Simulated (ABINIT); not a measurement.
## Quasiparticle gap of LaAlH6 (R-3m) in ABINIT

Wanted: ground state, empty states, screening and self-energy for LaAlH6 (R-3m).

Calculated with ABINIT 10.8.3; PBEsol and many-body steps on it, plane waves.

Report form: the programs' logs are mostly left out.

**1. The starting structure**

It takes space group R-3m (No. 166, trigonal). The conventional cell has a = 6.516 Å, b = 6.516 Å, c = 6.291 Å, α = 90.00°, β = 90.00°, γ = 120.00°. La has 12 H at 2.44 Å nearest. Al has 6 H at 1.72 Å nearest. Nearest to H lie 1 Al at 1.72 Å and 5 H at 2.29 to 2.44 Å and 2 La at 2.44 Å. Farther neighbours are not listed.

As a file:

```cif
data_structure
_symmetry_space_group_name_H-M 'R-3m:H'
_symmetry_Int_Tables_number 166
_cell_length_a 6.5160
_cell_length_b 6.5160
_cell_length_c 6.2914
_cell_angle_alpha 90.000
_cell_angle_beta 90.000
_cell_angle_gamma 120.000
_cell_volume 231.33
loop_
_atom_site_label
_atom_site_type_symbol
_atom_site_symmetry_multiplicity
_atom_site_Wyckoff_symbol
_atom_site_fract_x
_atom_site_fract_y
_atom_site_fract_z
_atom_site_occupancy
La1 La 3 b 0.00000 0.00000 0.50000 1
Al1 Al 3 a 0.00000 0.00000 0.00000 1
H1 H 18 h 0.43208 0.21604 0.50787 1
```

The cell and positions are those that the Materials Project relaxed with its own functionals (PBE, PBE+U or r2SCAN), kept fixed. Spin-orbit coupling is left out unless a step names it.

**2. Ground state**

This step: ABINIT 10.8.3; DFT, PBEsol, plane waves, norm-conserving pseudopotentials.

The ground-state density comes first.

The input, run.abi:

```
acell 3*1.0 Angstrom
rprim 
  3.258000458606 1.881007441796 2.097130288200
  -3.258000458606 1.881007441796 2.097130288200
  -0.000000000000 -3.762014883593 2.097130288200
ntypat 3
znucl 57 13 1
natom 8
typat 1 2 3 3 3 3 3 3
xred 
  0.500000000000 0.500000000000 0.500000000000
  0.000000000000 0.000000000000 0.000000000000
  0.939950120000 0.291822870000 0.291822870000
  0.291822870000 0.939950120000 0.291822870000
  0.291822870000 0.291822870000 0.939950120000
  0.060049880000 0.708177130000 0.708177130000
  0.708177130000 0.060049880000 0.708177130000
  0.708177130000 0.708177130000 0.060049880000
pp_dirpath "pseudos"
pseudos "La.upf, Al.upf, H.upf"
ecut 50
ngkpt 6 6 6
nshiftk 1
shiftk 0 0 0
kptopt 1
chksymbreak 0
nband 18
occopt 1
tolvrs 1e-10
nstep 60
prtwf 0
optforces 0
optstress 0
indata_prefix "in"
outdata_prefix "out"
tmpdata_prefix "tmp"
```

The run is started by

```console
OMP_NUM_THREADS=1 mpirun -n 4 abinit run.abi > log
```

Elapsed: 2.4 min, on 4 MPI ranks of Intel Xeon Platinum 8223CL at 3.00GHz (Skylake/Cascade Lake), shared host; peak memory 0.49 GiB.

This step gave:

```yaml
total_energy: -1115.2850 eV
gap: 2.302 eV
k_of_the_valence_top: 0.5, 0, 0
k_of_the_conduction_bottom: 0, 0, 0
least_direct_gap: 2.916 eV
```

The gap is indirect, with the least direct gap 0.61 eV higher.

**3. Empty states on the mesh, 2×2×2 mesh, 67 bands**

The sums over transitions need many empty states on a uniform mesh; this step solves for them.

Changes to run.abi since step 2:

```diff
@@ -21,3 +21,3 @@
 ecut 50
-ngkpt 6 6 6
+ngkpt 2 2 2
 nshiftk 1
@@ -26,9 +26,10 @@
 chksymbreak 0
-nband 18
-occopt 1
-tolvrs 1e-10
+iscf -2
+irdden 1
+istwfk *1
+nband 67
+nbdbuf 6
+tolwfr 1e-09
 nstep 60
-prtwf 0
-optforces 0
-optstress 0
+prtvol 0
 indata_prefix "in"
```

Wall time 27 s (4 MPI ranks); peak memory 0.39 GiB; 1.8 min of CPU time.

Numbers from this step:

```yaml
gap: 2.302 eV
k_of_the_valence_top: 0.5, 0, 0
k_of_the_conduction_bottom: 0, 0, 0
least_direct_gap: 3.039 eV
k_points_computed: 4
lowest_point_of_the_top_converged_band_above_the_valence_top: 33.45 eV
```

On this mesh the gap is 2.302 eV.

**4. Screening, 2×2×2 mesh, 61 bands, screening to 106.1 eV**

The RPA dielectric matrix is built and inverted for each q.

This step: RPA screening on PBEsol, plane waves, norm-conserving pseudopotentials.

Changes to run.abi since step 3:

```diff
@@ -26,10 +26,11 @@
 chksymbreak 0
-iscf -2
-irdden 1
 istwfk *1
-nband 67
-nbdbuf 6
-tolwfr 1e-09
-nstep 60
-prtvol 0
+occopt 1
+irdwfk 1
+optdriver 3
+nband 61
+ecuteps 3.9
+inclvkb 2
+awtr 1
+symchi 1
 indata_prefix "in"
```

Run time: 11 s. Hardware: 4 MPI ranks; peak memory 0.93 GiB; 42 s of CPU time.

Numbers from this step:

| Item | Value |
| --- | --- |
| ε∞ with local fields, on this mesh, along the program's q direction | 8.108 |
| the same without local fields | 8.996 |
| plasma frequency | 18.91 eV |
| plane waves in the screening matrix | 207 |

Local fields lower ε∞ by 10 %. On a Γ-centred mesh this coarse the value itself is usually too large, while a short band sum pulls it down.

**5. Self-energy, 2×2×2 mesh, 61 bands, screening to 106.1 eV**

The self-energy is evaluated for the states that the input lists, and the levels follow from it, in one-shot runs by the linearised quasiparticle equation.

This step: G0W0 on PBEsol, plane waves, norm-conserving pseudopotentials.

Changes to run.abi since step 4:

```diff
@@ -29,8 +29,19 @@
 irdwfk 1
-optdriver 3
+optdriver 4
 nband 61
+gwcalctyp 0
+ecutsigx 50
+symsigma 1
+nkptgw 3
+kptgw 
+  0.5000000000 0.0000000000 0.0000000000
+  0.0000000000 0.0000000000 0.0000000000
+  0.5000000000 0.5000000000 0.0000000000
+bdgw 
+  9 12
+  8 12
+  9 12
 ecuteps 3.9
-inclvkb 2
-awtr 1
-symchi 1
+irdscr 1
+ppmodel 1
 indata_prefix "in"
```

The job ended after 8.2 s (4 MPI ranks; peak memory 0.64 GiB; 32 s of CPU time).

Numbers from this step:

| Item | Value |
| --- | --- |
| G0W0 gap on the points computed | 3.302 eV |
| starting gap on the mesh | 2.302 eV |
| k of the valence top | 0.5, 0, 0 |
| k of the conduction bottom | 0.5, 0.5, 0 |
| Z at the valence top | 0.781 |
| Z at the conduction bottom | 0.806 |
| least direct G0W0 gap on the computed points | 3.976 eV |

The gap on the mesh goes from 2.30 eV to 3.30 eV, a correction of +1.00 eV.

Limits: finite bands, cutoff and mesh; no spin-orbit coupling; coarse k mesh. v1 is the top filled band, c1 the lowest empty one. The levels before and after the correction (eV, zero at the valence-band top of each column):

```csv
,conduction bottom,valence top
Kohn-Sham,2.30,0.00
G0W0,3.30,0.00
```

```csv
,level,energy (eV)
Kohn-Sham,(0.5 0 0) v2,-0.346
Kohn-Sham,(0.5 0 0) v1,0.000
Kohn-Sham,(0.5 0 0) c1,3.078
Kohn-Sham,(0.5 0 0) c2,3.218
Kohn-Sham,(0.5 0.5 0) v2,-1.327
Kohn-Sham,(0.5 0.5 0) v1,-0.657
Kohn-Sham,(0.5 0.5 0) c1,2.381
Kohn-Sham,(0.5 0.5 0) c2,3.264
G0W0,(0.5 0 0) v2,-0.386
G0W0,(0.5 0 0) v1,0.000
G0W0,(0.5 0 0) c1,3.976
G0W0,(0.5 0 0) c2,6.286
G0W0,(0.5 0.5 0) v2,-1.598
G0W0,(0.5 0.5 0) v1,-0.893
G0W0,(0.5 0.5 0) c1,3.302
G0W0,(0.5 0.5 0) c2,6.564
```

**6. Where the time went**

Times are wall times on 4 MPI ranks of Intel Xeon Platinum 8223CL at 3.00GHz (Skylake/Cascade Lake), shared host, good to a factor of about two.

```csv
step,time,share,memory (GiB)
ground state,2.4 min,76 %,0.49
empty states on the mesh,27 s,14 %,0.39
screening,11 s,6 %,0.93
self-energy,8.2 s,4 %,0.64
```

**7. Results**

```yaml
pbesol_gap: 2.30 eV, indirect
g0w0_gap_on_the_mesh: 3.30 eV
gw_settings: 2×2×2 mesh, 61 bands, screening to 106.1 eV, Godby-Needs plasmon pole
known_limits: not at the basis limit; no spin-orbit coupling; coarse k mesh
```

**Reading.** G0W0 moves the gap on the mesh from 2.30 eV to 3.30 eV (+1.00 eV), with Z of 0.78 and 0.81 at the edges. Local fields lower the RPA ε∞ on this mesh from 9.00 to 8.11; a Γ-centred mesh this coarse tends to raise both, most where the direct gap is narrow, while a short band sum lowers them. Only 3 of the mesh's irreducible points were corrected, so a valley elsewhere could overtake. The dearest step here is «ground state». Bands and cutoff are finite, so the gap is not at the basis limit. The miss can reach some tenths of an eV and take either sign; the mesh is an error of its own. In the G0W0 run levels were corrected at 3 k points alone, so a gap called «on the mesh» is the least over those, and an edge elsewhere would be missed. The 2×2×2 mesh is coarse for this cell, which bears on the long-range parts of exchange and screening. The many-body steps are scalar-relativistic: spin-orbit coupling is not in them.

[Paths, hosts, dates, memory and timing lines, banners, echoed tables and standing remarks are left out of the program output.]

[Logs are printed without paths, hosts, clocks, repeated set-up lines and the standing remarks that a program may print on its own settings, such as how far it seeks lower states.]

[Runs of the session that timed out or met a known fault of the program may be left out.]

[Hosts, paths, dates, database ids (printed as entryN), source tags and the programs' standing remarks are cut or masked in the printed files.]

[G0W0 gaps are taken among the corrected bands and points alone; a level outside them can change the order at an edge.]

[Where the unnamed code stands beside ABINIT at settings called matched, ABINIT's density can come from a denser mesh and the files from another edition; pairs whose starting gaps differed by over 0.03 eV were left out, so agreement reads better than it is.]
